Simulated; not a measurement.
# Be2C (Fm-3m): V_Be-P_C, q = 0

Aim: the structure, spin and electronic states of V_Be-P_C in Be2C (Fm-3m) with charge 0. The model is a cell of 81 host atoms with 1 site emptied and P put on another atom's site.

Program: an electronic-structure code. Level of theory: plane-wave PAW DFT, PBE, LDA and PBEsol; relaxation and single points of a defect supercell. Results are calculated unless marked as measured.

### Step 1. Set-up

The cell holds 80 atoms: 53 Be, 26 C and 1 P. Its edges and angles: a = 9.182 Å, b = 9.182 Å, c = 9.182 Å, α = 60.0°, β = 60.0°, γ = 60.0°. It derives from Be2C (space group Fm-3m). Nearest the centre at fractional (0.375, 0.542, 0.375): P50 at 0.94 Å, Be13 at 1.79 Å, Be37 at 1.79 Å, Be10 at 1.79 Å, Be49 at 2.36 Å, Be46 at 2.36 Å, Be23 at 2.36 Å, C44 at 2.36 Å.

As a file:

```xyz
80
Lattice="0.0000 6.4926 6.4926 6.4926 0.0000 6.4926 6.4926 6.4926 0.0000" Properties=species:S:1:pos:R:3 pbc="T T T"
Be    3.2463    3.2463    3.2463
Be    1.0821    1.0821    1.0821
C     0.0000    0.0000    0.0000
Be    5.4105    5.4105    3.2463
Be    3.2463    3.2463    1.0821
C     2.1642    2.1642    0.0000
Be    7.5747    7.5747    3.2463
Be    5.4105    5.4105    1.0821
C     4.3284    4.3284    0.0000
Be    5.4105    3.2463    5.4105
Be    3.2463    1.0821    3.2463
C     2.1642    0.0000    2.1642
Be    7.5747    5.4105    5.4105
Be    5.4105    3.2463    3.2463
C     4.3284    2.1642    2.1642
Be    9.7389    7.5747    5.4105
Be    7.5747    5.4105    3.2463
C     6.4926    4.3284    2.1642
Be    7.5747    3.2463    7.5747
Be    5.4105    1.0821    5.4105
C     4.3284    0.0000    4.3284
Be    9.7389    5.4105    7.5747
Be    7.5747    3.2463    5.4105
C     6.4926    2.1642    4.3284
Be   11.9031    7.5747    7.5747
Be    9.7389    5.4105    5.4105
C     8.6568    4.3284    4.3284
Be    3.2463    5.4105    5.4105
Be    1.0821    3.2463    3.2463
C     0.0000    2.1642    2.1642
Be    5.4105    7.5747    5.4105
Be    3.2463    5.4105    3.2463
C     2.1642    4.3284    2.1642
Be    7.5747    9.7389    5.4105
Be    5.4105    7.5747    3.2463
C     4.3284    6.4926    2.1642
Be    5.4105    5.4105    7.5747
Be    3.2463    3.2463    5.4105
C     2.1642    2.1642    4.3284
Be    7.5747    7.5747    7.5747
C     4.3284    4.3284    4.3284
Be    9.7389    9.7389    7.5747
Be    7.5747    7.5747    5.4105
C     6.4926    6.4926    4.3284
Be    7.5747    5.4105    9.7389
Be    5.4105    3.2463    7.5747
C     4.3284    2.1642    6.4926
Be    9.7389    7.5747    9.7389
Be    7.5747    5.4105    7.5747
P     6.4926    4.3284    6.4926
Be   11.9031    9.7389    9.7389
Be    9.7389    7.5747    7.5747
C     8.6568    6.4926    6.4926
Be    3.2463    7.5747    7.5747
Be    1.0821    5.4105    5.4105
C     0.0000    4.3284    4.3284
Be    5.4105    9.7389    7.5747
Be    3.2463    7.5747    5.4105
C     2.1642    6.4926    4.3284
Be    7.5747   11.9031    7.5747
Be    5.4105    9.7389    5.4105
C     4.3284    8.6568    4.3284
Be    5.4105    7.5747    9.7389
Be    3.2463    5.4105    7.5747
C     2.1642    4.3284    6.4926
Be    7.5747    9.7389    9.7389
Be    5.4105    7.5747    7.5747
C     4.3284    6.4926    6.4926
Be    9.7389   11.9031    9.7389
Be    7.5747    9.7389    7.5747
C     6.4926    8.6568    6.4926
Be    7.5747    7.5747   11.9031
Be    5.4105    5.4105    9.7389
C     4.3284    4.3284    8.6568
Be    9.7389    9.7389   11.9031
Be    7.5747    7.5747    9.7389
C     6.4926    6.4926    8.6568
Be   11.9031   11.9031   11.9031
Be    9.7389    9.7389    9.7389
C     8.6568    8.6568    8.6568
```

Known beforehand: the electronic dielectric constant, 6.98, and the static one, 14.93, computed on the host (DFPT, PBE).

The cell's shortest repeat is 9.2 Å.

Spin is on, and the cell's moment is fixed at 1 μB.

### Step 2. Relaxing the atoms, PBE

Each atom starts 0.05 Å or so off its site in a random direction: a symmetric start keeps its symmetry, and would miss off-centre moves and Jahn–Teller distortions. Forces are taken at the zone centre alone. The electron count is odd, so at least one spin is unpaired; this run locks the moment at 1 μB.

File q0_M1.relax/input.yaml:

```yaml
crystal:
  lattice:
    - [0.0, 2.16419706, 2.16419706]
    - [2.16419706, 0.0, 2.16419706]
    - [2.16419706, 2.16419706, 0.0]
  atoms:
    - { symbol: Be, position: [0.75, 0.75, 0.75] }
    - { symbol: Be, position: [0.25, 0.25, 0.25] }
    - { symbol: C, position: [0.0, 0.0, 0.0] }
  supercell: [3, 3, 3]
  defects: [{ vacancy: 40 }, { substitution: { at: 50, symbol: P } }]
basis:
  ecutwfc: 420
  xc_grid: 2
hamiltonian:
  xc: pbe
kpoints:
  mp_grid: { grid: [1, 1, 1] }
magnetization:
  spin_polarized: true
  initial_magnetization: 1
  spin_locking: { lock_magnetization: hard }
scf:
  occupations: { method: fixed }
  max_iter: 60
output:
  forces: true
  charged_corrections:
    epsilon: 6.98
    static_epsilon: 14.93
    defect_position: [0.375, 0.541667, 0.375]
relax:
  f_tol: 0.02
  max_steps: 80
  random_displacement: { amplitude: 0.05, seed: 9412 }
checkpoint:
  write: "../q0_M1.relax.run"
  compress: false
  write_wavefunctions: true
  write_every: 100000
```

Started as:

```
> dft run input.yaml --threads 2 --pin off --max-ram 3768MiB --backend cpu --events-out ev --progress --plain --runs-dir out
```

Numbers of over 12 decimals in the logs are rounded to 6 here.

The log of the run:

```text
[... repeated set-up lines and file paths are left out, and long positions are rounded to six places ...]
Engine: dft, aarch64-unknown-linux-gnu
Pseudopotentials: kind: paw
Pseudopotential: Be, paw, valence charge 2, recommended cutoff 420 eV (normal), Be.paw
Pseudopotential: C, paw, valence charge 4, recommended cutoff 420 eV (normal), C.paw
Pseudopotential: P, paw, valence charge 5, recommended cutoff 420 eV (normal), P.paw
Functional definition: PBE
  parameter kappa = 0.804
  parameter beta = 0.066725
  exchange = pbe_x(kappa = kappa, mu = beta*pi^2/3)
  correlation = pbe_c(beta = beta)
Crystal: 80 atoms, lattice volume = 547.374 Å³
Basis set: ecut = 420 eV, 10777 PW (Γ), exchange–correlation on 128×128×128 points (8 copies of the dense FFT grid, shifted against one another)
Bands: 188, of which v1, the nominal top of the filled ones, is band 108 counted from 1 (107 counted from 0)
Symmetry: 1 space group operations
k-points: 1
Non-local potential: Be, projectors of the file, l = 0: 2, l = 1: 2, l = 2: 1
Non-local potential: C, projectors of the file, l = 0: 2, l = 1: 2, l = 2: 1
Non-local potential: P, projectors of the file, l = 0: 2, l = 1: 2, l = 2: 2
PAW form: soft (Blöchl's): semilocal exchange-correlation on the pseudo side does not see the compensation charge
PAW one-centre angular grid: Be, 110 points (default); XC on 64 Gauss nodes
PAW one-centre angular grid: C, 110 points (default); XC on 64 Gauss nodes
PAW one-centre angular grid: P, 110 points (default); XC on 64 Gauss nodes
Initial density: superposition of atomic densities (chi_scale 0.1, normalization cell, long waves kept (reshape's long-wave potential 0.18 eV rms))
Starting moments: Σ|m| = 1 μB on 80 of 80 sites
Initial wavefunctions: pseudopotential atomic-orbital guess
Functional: x = pbe(κ = 0.804, μ = 0.219515), c = pbe(β = 0.066725)
SCF iter   1: F=—  HF=-12222.435164 eV  |F-HF|=—  |Δ(HF+E_count)|=         —  Δρ=5.37e-2 (↑5.37e-2 ↓5.18e-2)  dr2=8.00e1  dr2_m=3.65e-2  M=1.000 μB ∫|m|=1.003 μB  β_m=0.30  ethr=3.10e-3  ⟨swp⟩=6.0  Hψ=1434  notcnv=0  defer=152
preconditioner: auto → Resta (q_TF=auto, 2.335 Å⁻¹)  ε∞=3.7  [insulator: Δε(μ)=0.054 eV  Ē_g=14.215 eV  n_scr=112 (ndim 8)  ℏωp=23.3 eV  f_vac=0.000  ε∞_Penn≈3.7]
spin=Collinear: Resta preconditioning applied to the charge; magnetization (m = ρ↑ − ρ↓) channel mixes plain (no charge-response kernel on spin).
SCF iter   2: F=—  HF=-12204.996583 eV  |F-HF|=—  |Δ(HF+E_count)|=    1.74e1  Δρ=3.02e-2 (↑3.02e-2 ↓2.90e-2)  dr2=2.57e1  dr2_m=1.65e-2  M=1.000 μB ∫|m|=1.019 μB  β_m=0.49  ethr=3.10e-3  ⟨swp⟩=2.0  Hψ=609  notcnv=0  defer=155
SCF iter   3: F=—  HF=-12197.316917 eV  |F-HF|=—  |Δ(HF+E_count)|=    7.68e0  Δρ=8.46e-3 (↑8.40e-3 ↓8.46e-3)  dr2=1.35e0  dr2_m=2.00e-3  M=1.000 μB ∫|m|=1.094 μB  β_m=0.74  ethr=3.10e-3  ⟨swp⟩=2.5  Hψ=461  notcnv=0  defer=151
SCF iter   4: F=—  HF=-12197.185559 eV  |F-HF|=—  |Δ(HF+E_count)|=   1.31e-1  Δρ=1.48e-3 (↑1.16e-3 ↓1.48e-3)  dr2=4.16e-2  dr2_m=6.41e-4  M=1.000 μB ∫|m|=1.157 μB  β_m=0.76  ethr=6.26e-4  ⟨swp⟩=2.0  Hψ=396  notcnv=0  defer=157
SCF iter   5: F=—  HF=-12197.191547 eV  |F-HF|=—  |Δ(HF+E_count)|=   5.99e-3  Δρ=6.67e-4 (↑4.32e-4 ↓6.67e-4)  dr2=8.90e-3  dr2_m=1.88e-4  M=1.000 μB ∫|m|=1.169 μB  β_m=0.71  ethr=1.93e-5  ⟨swp⟩=3.0  Hψ=417  notcnv=0  defer=157
SCF iter   6: F=—  HF=-12197.192011 eV  |F-HF|=—  |Δ(HF+E_count)|=   4.64e-4  Δρ=2.08e-4 (↑1.52e-4 ↓2.08e-4)  dr2=5.59e-4  dr2_m=2.24e-5  M=1.000 μB ∫|m|=1.171 μB  β_m=0.77  ethr=4.14e-6  ⟨swp⟩=2.0  Hψ=545  notcnv=0  defer=157
SCF iter   7: F=—  HF=-12197.192293 eV  |F-HF|=—  |Δ(HF+E_count)|=   2.81e-4  Δρ=4.71e-5 (↑4.45e-5 ↓4.71e-5)  dr2=3.82e-5  dr2_m=4.69e-7  M=1.000 μB ∫|m|=1.172 μB  β_m=0.78  ethr=2.60e-7  ⟨swp⟩=2.0  Hψ=420  notcnv=0  defer=157
SCF iter   8: F=—  HF=-12197.192312 eV  |F-HF|=—  |Δ(HF+E_count)|=   1.93e-5  Δρ=2.87e-5 (↑1.20e-5 ↓2.87e-5)  dr2=6.99e-6  dr2_m=8.49e-7  M=1.000 μB ∫|m|=1.173 μB  β_m=0.77  ethr=4.65e-9  ⟨swp⟩=4.0  Hψ=857  notcnv=0
SCF iter   9: F=—  HF=-12197.192313 eV  |F-HF|=—  |Δ(HF+E_count)|=   8.67e-7  Δρ=1.15e-5 (↑3.94e-6 ↓1.15e-5)  dr2=8.45e-7  dr2_m=1.82e-7  M=1.000 μB ∫|m|=1.173 μB  β_m=0.84  ethr=3.25e-9  ⟨swp⟩=3.0  Hψ=729  notcnv=0
SCF iter  10: F=—  HF=-12197.192313 eV  |F-HF|=—  |Δ(HF+E_count)|=   2.33e-7  Δρ=7.85e-6 (↑1.25e-6 ↓7.85e-6)  dr2=3.49e-7  dr2_m=8.51e-8  M=1.000 μB ∫|m|=1.173 μB  β_m=0.92  ethr=3.93e-10  ⟨swp⟩=3.0  Hψ=605  notcnv=0
SCF iter  11: F=-12197.192313 eV  HF=-12197.192313 eV  |F-HF|=5.34e-8  |Δ(HF+E_count)|=   4.06e-8  Δρ=3.61e-6 (↑1.09e-6 ↓3.61e-6)  dr2=9.54e-8  dr2_m=1.75e-8  M=1.000 μB ∫|m|=1.173 μB  ethr=1.62e-10  ⟨swp⟩=2.5  Hψ=596  notcnv=0
SCF 1 converged in 11 iterations: F = -12197.192313 eV  dr2 = 9.54e-8
  greatest PAW one-centre occupation: 0.809 electrons in one spin orbital (limit 2), on the P atom at site 49 (counted from 0), in its partial waves of l = 0
relax step   1: F+E_penalty+E_count = -12197.19231319 eV  Δ(F+E_penalty+E_count) = +0.000e0 eV  max|allowed force component| = 3.160e0 eV/Å  Δτ_max = 0.0000 Å  (11 SCF iters, dr2 threshold 1.00e-5 eV, accepted)
[... the SCF cycles and remarks between the steps are left out from here to the last step ...]
relax step   2: F+E_penalty+E_count = -12200.25468491 eV  Δ(F+E_penalty+E_count) = -3.062e0 eV  max|allowed force component| = 1.476e0 eV/Å  Δτ_max = 0.1235 Å  (7 SCF iters, dr2 threshold 1.00e-4 eV, accepted)
relax step   3: F+E_penalty+E_count = -12201.39626129 eV  Δ(F+E_penalty+E_count) = -1.142e0 eV  max|allowed force component| = 3.729e-1 eV/Å  Δτ_max = 0.2000 Å  (7 SCF iters, dr2 threshold 1.00e-4 eV, accepted)
relax step   4: F+E_penalty+E_count = -12201.46029664 eV  Δ(F+E_penalty+E_count) = -6.404e-2 eV  max|allowed force component| = 1.139e-1 eV/Å  Δτ_max = 0.0400 Å  (7 SCF iters, dr2 threshold 8.87e-6 eV, accepted)
relax step   5: F+E_penalty+E_count = -12201.46604155 eV  Δ(F+E_penalty+E_count) = -5.745e-3 eV  max|allowed force component| = 8.123e-2 eV/Å  Δτ_max = 0.0194 Å  (7 SCF iters, dr2 threshold 8.28e-7 eV, accepted)
relax step   6: F+E_penalty+E_count = -12201.46289707 eV  Δ(F+E_penalty+E_count) = +3.144e-3 eV  max|allowed force component| = 1.212e-1 eV/Å  Δτ_max = 0.0214 Å  (7 SCF iters, dr2 threshold 6.16e-7 eV, rejected (line search))
relax step   7: F+E_penalty+E_count = -12201.46940192 eV  Δ(F+E_penalty+E_count) = -3.360e-3 eV  max|allowed force component| = 4.241e-2 eV/Å  Δτ_max = 0.0107 Å  (7 SCF iters, accepted)
relax step   8: F+E_penalty+E_count = -12201.47025302 eV  Δ(F+E_penalty+E_count) = -8.511e-4 eV  max|allowed force component| = 9.154e-3 eV/Å  Δτ_max = 0.0036 Å  (5 SCF iters, dr2 threshold 4.90e-7 eV, accepted)
relax step   9: F+E_penalty+E_count = -12201.47025303 eV  Δ(F+E_penalty+E_count) = -3.847e-9 eV  max|allowed force component| = 9.152e-3 eV/Å  Δτ_max = 0.0000 Å  (3 SCF iters, accepted)
SCF iter   1: F=—  HF=-12201.469932 eV  |F-HF|=—  |Δ(HF+E_count)|=         —  Δρ=5.12e-5 (↑4.15e-5 ↓5.12e-5)  dr2=6.87e-5  dr2_m=1.06e-6  M=1.000 μB ∫|m|=1.176 μB  β_m=0.30  ethr=2.38e-7  ⟨swp⟩=4.0  Hψ=703  notcnv=0  defer=157
SCF iter   2: F=—  HF=-12201.470325 eV  |F-HF|=—  |Δ(HF+E_count)|=   3.92e-4  Δρ=3.44e-5 (↑2.75e-5 ↓3.44e-5)  dr2=2.63e-5  dr2_m=5.51e-7  M=1.000 μB ∫|m|=1.176 μB  β_m=0.56  ethr=3.20e-8  ⟨swp⟩=1.0  Hψ=392  notcnv=0  defer=148
SCF iter   3: F=—  HF=-12201.470317 eV  |F-HF|=—  |Δ(HF+E_count)|=   7.62e-6  Δρ=7.34e-6 (↑4.55e-6 ↓7.34e-6)  dr2=5.25e-7  dr2_m=5.30e-8  M=1.000 μB ∫|m|=1.176 μB  β_m=0.67  ethr=1.22e-8  ⟨swp⟩=2.0  Hψ=389  notcnv=0  defer=148
iter 4 did not close the SCF: its close was put off for a magnetic moment that had not settled (scf_convergence_deferred on its scf_iter line)
SCF iter   4: F=-12201.470317 eV  HF=-12201.470317 eV  |F-HF|=1.89e-9  |Δ(HF+E_count)|=   4.92e-8  Δρ=2.37e-6 (↑1.35e-6 ↓2.37e-6)  dr2=3.67e-8  dr2_m=8.49e-9  M=1.000 μB ∫|m|=1.176 μB  β_m=0.76  ethr=4.65e-11  ⟨swp⟩=3.5  Hψ=906  notcnv=0
iter 5 did not close the SCF: its close was put off for a magnetic moment that had not settled (scf_convergence_deferred on its scf_iter line)
SCF iter   5: F=-12201.470317 eV  HF=-12201.470317 eV  |F-HF|=5.82e-11  |Δ(HF+E_count)|=   9.10e-9  Δρ=8.30e-7 (↑3.34e-7 ↓8.30e-7)  dr2=3.00e-9  dr2_m=1.23e-9  M=1.000 μB ∫|m|=1.176 μB  β_m=0.85  ethr=1.71e-11  ⟨swp⟩=1.0  Hψ=817  notcnv=0
SCF iter   6: F=-12201.470317 eV  HF=-12201.470317 eV  |F-HF|=2.02e-10  |Δ(HF+E_count)|=   1.70e-9  Δρ=2.87e-7 (↑1.29e-7 ↓2.87e-7)  dr2=5.34e-10  dr2_m=1.30e-10  M=1.000 μB ∫|m|=1.176 μB  ethr=1.39e-12  ⟨swp⟩=1.0  Hψ=826  notcnv=0
SCF 10 converged in 6 iterations: F = -12201.470317 eV  dr2 = 5.34e-10
relax step  10: F+E_penalty+E_count = -12201.47031707 eV  Δ(F+E_penalty+E_count) = -6.405e-5 eV  max|allowed force component| = 3.229e-3 eV/Å  Δτ_max = 0.0008 Å  (6 SCF iters, accepted)
NSCF: frozen V_eff on 1 k-points
the band table was solved once a step of the walk had ended and its energy, with any forces and stress, was formed, with the checks that follow a solve (2278 applications of the Hamiltonian). They found nothing against the state; [...]
SCF converged after 6 iterations
Stability checked in part: among states of this total moment the steps that led to this state did not find it unstable. No probe was made; neither looks for a lower state of another moment (fixed_total_moment; see scf.lower_state_search)
Magnetization: 1.0000 μB (108.0000 up, 107.0000 down)
Absolute magnetization: 1.1777 μB (∫|ρ↑−ρ↓|, with the PAW one-centre terms)
Spin contamination: 0.0007 ħ² per cell (⟨S²⟩ above its minimum at these occupations)
Per-site moments (μB) at R_I (Å): [(0.000431255, 0.721542), (-0.000463416, 0.767475), (0.018017, 0.767393), [... 77 left out ...]
Free energy (F): -12201.470317 eV
Harris-Foulkes:  -12201.470317 eV  (|F-HF|=2.02e-10)
Internal energy: -12201.470317 eV  (E = F + TS)
E sigma→0 (E₀):  -12201.470317 eV
Fermi energy:    9.813911 (↑ 9.792036, ↓ 9.813911) eV
--- Per-component energies (eV) ---
  E_band       = 708.932063
  E_kinetic    = 3664.694679
  E_local      = -2384.393081  (includes V_loc(G=0)·N_el)
  E_nonlocal   = 952.247868
  E_hartree    = 758.137305
  E_xc         = -2410.286790
  E_vxc        = -2780.200409  (∫ρ·V_xc dr)
  E_paw        = -6310.142797  (= ΣΔE_a)
  E_vpaw       = -259.691728  (= ΣTr[D̂ρ^β])
  E_aug_tail   = 0.000195  (compensation charges beyond the density's cutoff)
  E_ewald      = -6471.727695
  E_smearing   = -0.000000  (= −TS)
  E_closure    = -0.000000  (closes the sum)
  Σ components = -12201.470317   (vs F -12201.470317, Δ=0.00e0)
--- Forces (eV/Å), atoms counted from 1 ---
  atom   1  Be    -0.00139527    -0.00246608     0.00129866
  atom   2  Be    -0.00237988     0.00106129    -0.00047576
  [... 7 atoms left out ...]
  atom  10  Be     0.00135874    -0.00164646     0.00113276
  [... 2 atoms left out ...]
  atom  13  Be     0.00233034    -0.00007370     0.00148788
  [... 9 atoms left out ...]
  atom  23  Be    -0.00242770     0.00192511    -0.00176597
  [... 13 atoms left out ...]
  atom  37  Be     0.00119161    -0.00102260     0.00150255
  [... 3 atoms left out ...]
  atom  41  C      0.00045760     0.00139345    -0.00088487
  [... 2 atoms left out ...]
  atom  44  C     -0.00032688    -0.00012718     0.00015254
  [... 1 atom left out ...]
  atom  46  Be    -0.00308751     0.00170484    -0.00130239
  [... 2 atoms left out ...]
  atom  49  Be    -0.00158706     0.00215844    -0.00218094
  atom  50  P      0.00298734    -0.00282589     0.00155391
  [... 17 atoms left out ...]
  atom  68  C      0.00023109     0.00021386    -0.00214223
  [... 12 atoms left out ...]
  max |Σ_I F_I| component: 1.08e-5 eV/Å
--- Band table (eV) ---
  k-point 0 ↑: bands = ["-5.4046", "-3.7786", "-3.7705", "-3.7683", [... 180 left out ...] "19.8893", "19.9457", "20.0339", "20.0409"]
  k-point 0 ↓: bands = ["-5.3766", "-3.7458", "-3.7378", "-3.7347", [... 180 left out ...] "19.9204", "19.9672", "20.0499", "20.0593"]
--- Relaxed structure (10 steps of the walk, 9 accepted, 0 SCFs on fresh bases) ---
  F+E_penalty+E_count = -12201.47031707 eV   max|allowed force component| = 3.229e-3 eV/Å
  atoms:
    - { symbol: Be, position: [0.249943, 0.247633, 0.251143] }
    - { symbol: Be, position: [0.083912, 0.082695, 0.082188] }
    [... 7 atoms left out ...]
    - { symbol: Be, position: [0.245220, 0.567647, 0.246297] }
    [... 2 atoms left out ...]
    - { symbol: Be, position: [0.244282, 0.569433, 0.609873] }
    [... 9 atoms left out ...]
    - { symbol: Be, position: [0.065714, 0.754064, 0.422460] }
    [... 13 atoms left out ...]
    - { symbol: Be, position: [0.608740, 0.567649, 0.246300] }
    [... 3 atoms left out ...]
    - { symbol: C, position: [0.327619, 0.327431, 0.326976] }
    [... 2 atoms left out ...]
    - { symbol: C, position: [0.327841, 0.328633, 0.683576] }
    [... 1 atom left out ...]
    - { symbol: Be, position: [0.425569, 0.753840, 0.062903] }
    [... 2 atoms left out ...]
    - { symbol: Be, position: [0.425670, 0.754063, 0.422450] }
    - { symbol: P, position: [0.339656, 0.649770, 0.338827] }
    [... 17 atoms left out ...]
    - { symbol: C, position: [0.685868, 0.327431, 0.326982] }
    [... 12 atoms left out ...]
```

It took 1.7 min on 2 threads of Arm Neoverse V1, shared host; peak memory 0.96 GiB.

Step by step:

```
step  energy less that of the first step (eV)  largest force component (eV/Å)
   1                                   0.0000                          3.1595
   2                                  -3.0624                          1.4762
   3                                  -4.2039                          0.3729
   4                                  -4.2680                          0.1139
   5                                  -4.2737                          0.0812
   6                                  -4.2706                          0.1212
   7                                  -4.2771                          0.0424
   8                                  -4.2779                          0.0092
   9                                  -4.2779                          0.0092
  10                                  -4.2780                          0.0032
```

Relaxation step 6 was tried and not accepted.

The atoms that moved most (Å, from the sites as typed, ahead of the random displacement, the mean shift of all atoms taken out):

```
atom      dx      dy      dz  length
Be13   0.085   0.129  -0.129   0.201
Be28   0.197   0.003  -0.003   0.197
Be37  -0.122   0.135   0.061   0.192
Be10  -0.123  -0.061  -0.135   0.192
 Be4   0.001   0.000   0.171   0.171
Be31   0.001  -0.171   0.000   0.171
Be46  -0.104  -0.081   0.081   0.155
Be49   0.067   0.090   0.083   0.140
```

The largest force component ends at 0.0032 eV/Å, within the tolerance of 0.02 eV/Å. The energy fell by 4.28 eV, counted from the randomly displaced start.

The atoms nearest to the centre after the run:

```
atom  distance (Å)
 P50         0.810
Be10         1.928
Be37         1.937
Be13         1.952
 C44         2.474
Be23         2.476
 C41         2.484
Be49         2.484
 C68         2.491
Be46         2.493
```

(Part 1 of 3 ends here.)

[Logs are printed without paths, hosts, clocks, repeated set-up lines and the standing remarks that a program may print on its own settings, such as how far it seeks lower states.]

[Hosts, paths, dates, database ids (printed as entryN), source tags and the programs' standing remarks are cut or masked in the printed files.]

[A defect's name tells the site on which it was built; relaxed atoms can leave that site.]

[For some hosts the program warned that the k-mesh of the response run may be too coarse for force constants and the static dielectric constant; such warnings are not shown here.]
